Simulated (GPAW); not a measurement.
# A GW run on NaCl (Fm-3m) in GPAW, with inputs changed

Aim: change inputs of a GW run on NaCl (Fm-3m) and see what moves.

Program: GPAW 26.7.0. Level of theory: PBE and many-body steps on it, plane waves. Results are calculated unless marked as measured.

The database entry behind the starting cell differs from later determinations by our own check (an axis about 0.4 % short against later determinations), so it need not match the best structure at ambient conditions.

**1. Starting point**

The structure is cubic, space group Fm-3m (No. 225). Conventional cell: a = 5.620 Å, b = 5.620 Å, c = 5.620 Å, α = 90.00°, β = 90.00°, γ = 90.00°. Nearest to Na lie 6 Cl at 2.81 Å. Nearest to Cl lie 6 Na at 2.81 Å. Farther neighbours and most contacts between anions are not listed.

Structure file:

```xyz
2
Lattice="0.0000 2.8100 2.8100 2.8100 0.0000 2.8100 2.8100 2.8100 0.0000" Properties=species:S:1:pos:R:3 pbc="T T T"
Na    0.0000    0.0000    0.0000
Cl    2.8100    2.8100    2.8100
```

The cell and positions come from the Crystallography Open Database and are kept as given unless a step says otherwise.

**2. Base**

This step: GPAW 26.7.0; G0W0 on PBE, plane waves, PAW.

Now the one-shot GW correction: screening in the RPA, then the self-energy of the levels asked for.

Input file run.py:

```python
import json
import numpy as np
from gpaw.mpi import world
from gpaw.response.g0w0 import G0W0

gw = G0W0('full.gpw',
    filename='gw',
    kpts=[0],
    bands=(5, 9),
    ecut=105,
    nbands=108,
    integrate_gamma='WS',
    ppa=True)
gw.calculate()
res = {mode: {k: v for k, v in r.items() if k != 'sigma_eskwn'}
       for mode, r in gw.all_results.items()}

if world.rank == 0:
    with open('result.json', 'w') as f:
        json.dump(res, f, default=lambda x: x.tolist())
```

Started as:

```bash
$ mpirun -n 4 gpaw python run.py
```

Numbers of over 12 decimals in the logs are rounded to 6 here.

The log of the run:

```text
Using integrator: PointIntegrator
FrequencyGridDescriptor(from 0.000+0.000j to 0.000+27.211j eV, 2 points)
Nonperiodic BCs:  [False False False]
Using integrator: PointIntegrator
FrequencyGridDescriptor(from 0.000+0.000j to 0.000+27.211j eV, 2 points)
Nonperiodic BCs:  [False False False]
  ___  _ _ _
 |   || | | |
 | | || | | |
 |__ ||_____|
 |___|

BZ k-points: Symmetries present (total): 48

  [... matrices ...]
216 k-points: 6 x 6 x 6 Monkhorst-Pack grid + [1/12,1/12,1/12]
16 k-points in the irreducible part of the Brillouin zone
       k-points in crystal coordinates                weights
   0:     0.00000000    0.00000000    0.00000000          1/216
   1:     0.16666667    0.16666667    0.00000000          6/216
   2:     0.16666667    0.16666667    0.16666667          8/216
   3:     0.33333333    0.16666667    0.16666667         12/216
   4:     0.33333333    0.33333333   -0.33333333         12/216
   5:     0.33333333    0.33333333    0.00000000          6/216
   6:     0.33333333    0.33333333    0.16666667         24/216
   7:     0.33333333    0.33333333    0.33333333          8/216
   8:     0.50000000    0.33333333   -0.33333333         24/216
   9:     0.50000000    0.33333333   -0.16666667         12/216
          ...
  15:     0.50000000    0.50000000    0.50000000          4/216

Distributing spins, k-points and bands (1 x 1 x 4) over 4 processes
Number of blocks: 1

Quasi particle states:
k-points (IBZ indices): [0]
Band range: (5, 9)
  [... matrices ...]
Computational parameters:
Plane wave cut-off: 105 eV
Number of bands: 108
Coulomb cutoff: None
Broadening: 0.1 eV

fxc modes: GW
Kernel: RPA
Using Godby-Needs plasmon-pole approximation:
  Fitting energy: i*E0, E0 = 1.000 Hartree
Summing all q:

Calculating screened Coulomb potential
No Coulomb truncation
FrequencyGridDescriptor(from 0.000+0.000j to 0.000+27.211j eV, 2 points)
Removing empty qpoint cache files...

Calculating chi0 body with:
    Ground state adapter containing:
    Number of spins: 1
    Number of kpoints: 216
    Number of irreducible kpoints: 16
    Number of completely occupied states: 7
    Number of partially occupied states: 7
    Occupied states memory: 0.8544921875 M / cpu

    Linear response parametrization:
    q_c: [1.3877787807814457e-17, 1.3877787807814457e-17, 1.3877787807814457e-17]
    Number of frequency points: 2
    Planewave cutoff: 105.0
    Number of bands: 108
    Number of planewaves: 113
    Broadening (eta): 1e-06
    comm.size: 4
    kncomm.size: 4
    blockcomm.size: 1

    Memory estimate of potentially large arrays:
        chi0_wGG: 0.389679 M / cpu
Integrating chi0 body.

Symmetries of q_c:
    Direct symmetries (Uq -> q): 48
    Indirect symmetries (TUq -> q): 0
In total 48 allowed symmetries.

  [... matrices ...]
16 groups of equivalent kpoints. 92.592593% reduction.

Integral kind: response function
Integrating chi0 head and wings.

Symmetries of q_c:
    Direct symmetries (Uq -> q): 48
    Indirect symmetries (TUq -> q): 0
In total 48 allowed symmetries.

  [... matrices ...]
16 groups of equivalent kpoints. 92.592593% reduction.

Integral kind: response function wings

Calculating chi0 body with:
    Ground state adapter containing:
    Number of spins: 1
    Number of kpoints: 216
    Number of irreducible kpoints: 16
    Number of completely occupied states: 7
    Number of partially occupied states: 7
[... the further q-points ...]

Results:
f:      Occupation numbers
eps:     KS-eigenvalues [eV]
vxc:     KS vxc [eV]
exx:     Exact exchange [eV]
sigma:   Self-energies [eV]
dsigma:  Self-energy derivatives
Z:       Renormalization factors
qp:      QP-energies [eV]

k-point 0 (0): (0.000, 0.000, 0.000)                GW
band       f     eps     vxc     exx   sigma  dsigma       Z      qp
                                                                   GW
   5   1.000  -0.462 -16.808 -21.118   2.031  -0.223   0.818  -2.326
   6   1.000  -0.462 -16.808 -21.118   2.031  -0.223   0.818  -2.326
   7   0.000   4.697  -9.282  -5.316  -2.973  -0.151   0.869   5.559
   8   0.000  10.591  -8.493  -3.714  -3.261  -0.165   0.858  11.893
```

The job ended after 80 s (4 MPI ranks of Intel Xeon Platinum 8375C at 2.90GHz (Ice Lake), shared host; peak memory 1.3 GiB; 5.3 min of CPU time).

Numbers from this step:

```yaml
g0w0_gap_on_the_points_computed: 7.885 eV
least_direct_g0w0_gap_on_the_computed_points: 7.885 eV
z_at_the_valence_top: 0.8178
z_at_the_conduction_bottom: 0.8689
starting_gap_on_the_mesh: 5.159 eV
k_of_the_valence_top: 0, 0, 0
k_of_the_conduction_bottom: 0, 0, 0
```

The gap on the mesh goes from 5.16 eV to 7.88 eV, a correction of +2.73 eV.

**3. Point outside the list**

Changes to run.py since step 2:

```diff
@@ -7,6 +7,6 @@
     filename='gw',
-    kpts=[0],
+    kpts=[21],
     bands=(5, 9),
-    ecut=105,
-    nbands=108,
+    ecut=140,
+    nbands=166,
     integrate_gamma='WS',
```

Started as:

```bash
$ mpirun -n 4 gpaw python run.py
```

The log of the run:

```text
Using integrator: PointIntegrator
FrequencyGridDescriptor(from 0.000+0.000j to 0.000+27.211j eV, 2 points)
Nonperiodic BCs:  [False False False]
Using integrator: PointIntegrator
FrequencyGridDescriptor(from 0.000+0.000j to 0.000+27.211j eV, 2 points)
Nonperiodic BCs:  [False False False]
  ___  _ _ _
 |   || | | |
 | | || | | |
 |__ ||_____|
 |___|

--- the script ended with ---
IndexError: index 21 is out of bounds for axis 0 with size 16
```

Wall time 15 s (4 MPI ranks); peak memory 0.58 GiB.

The run stopped with an error after 15 s.

The program's words: IndexError: index 21 is out of bounds for axis 0 with size 16

The fault put into this input: point outside the list.

**4. Side by side**

Times are wall times on 4 MPI ranks of Intel Xeon Platinum 8375C at 2.90GHz (Ice Lake), shared host, good to a factor of about two.

```
 run   mesh  bands  screening cutoff (eV)  DFT gap (eV)  gap on the mesh (eV)  direct (eV)  time
base  6×6×6    108                    105         5.159                 7.885        7.885  80 s
```

**5. What came out**

| Quantity | Value |
| --- | --- |
| base | 7.885 eV |
| known limits | not at the basis limit |

**Reading.** Bands and cutoff are finite, so the gap is not at the basis limit. The miss can reach some tenths of an eV and take either sign; the mesh is an error of its own. These stock PAW sets were not made for GW. In the G0W0 run levels were corrected at 1 k point alone, so a gap called «on the mesh» is the least over those, and an edge elsewhere would be missed.

[Paths, hosts, dates, memory and timing lines, banners, echoed tables and standing remarks are left out of the program output.]

[Logs are printed without paths, hosts, clocks, repeated set-up lines and the standing remarks that a program may print on its own settings, such as how far it seeks lower states.]

[Runs of the session that timed out or met a known fault of the program may be left out.]

[Hosts, paths, dates, database ids (printed as entryN), source tags and the programs' standing remarks are cut or masked in the printed files.]
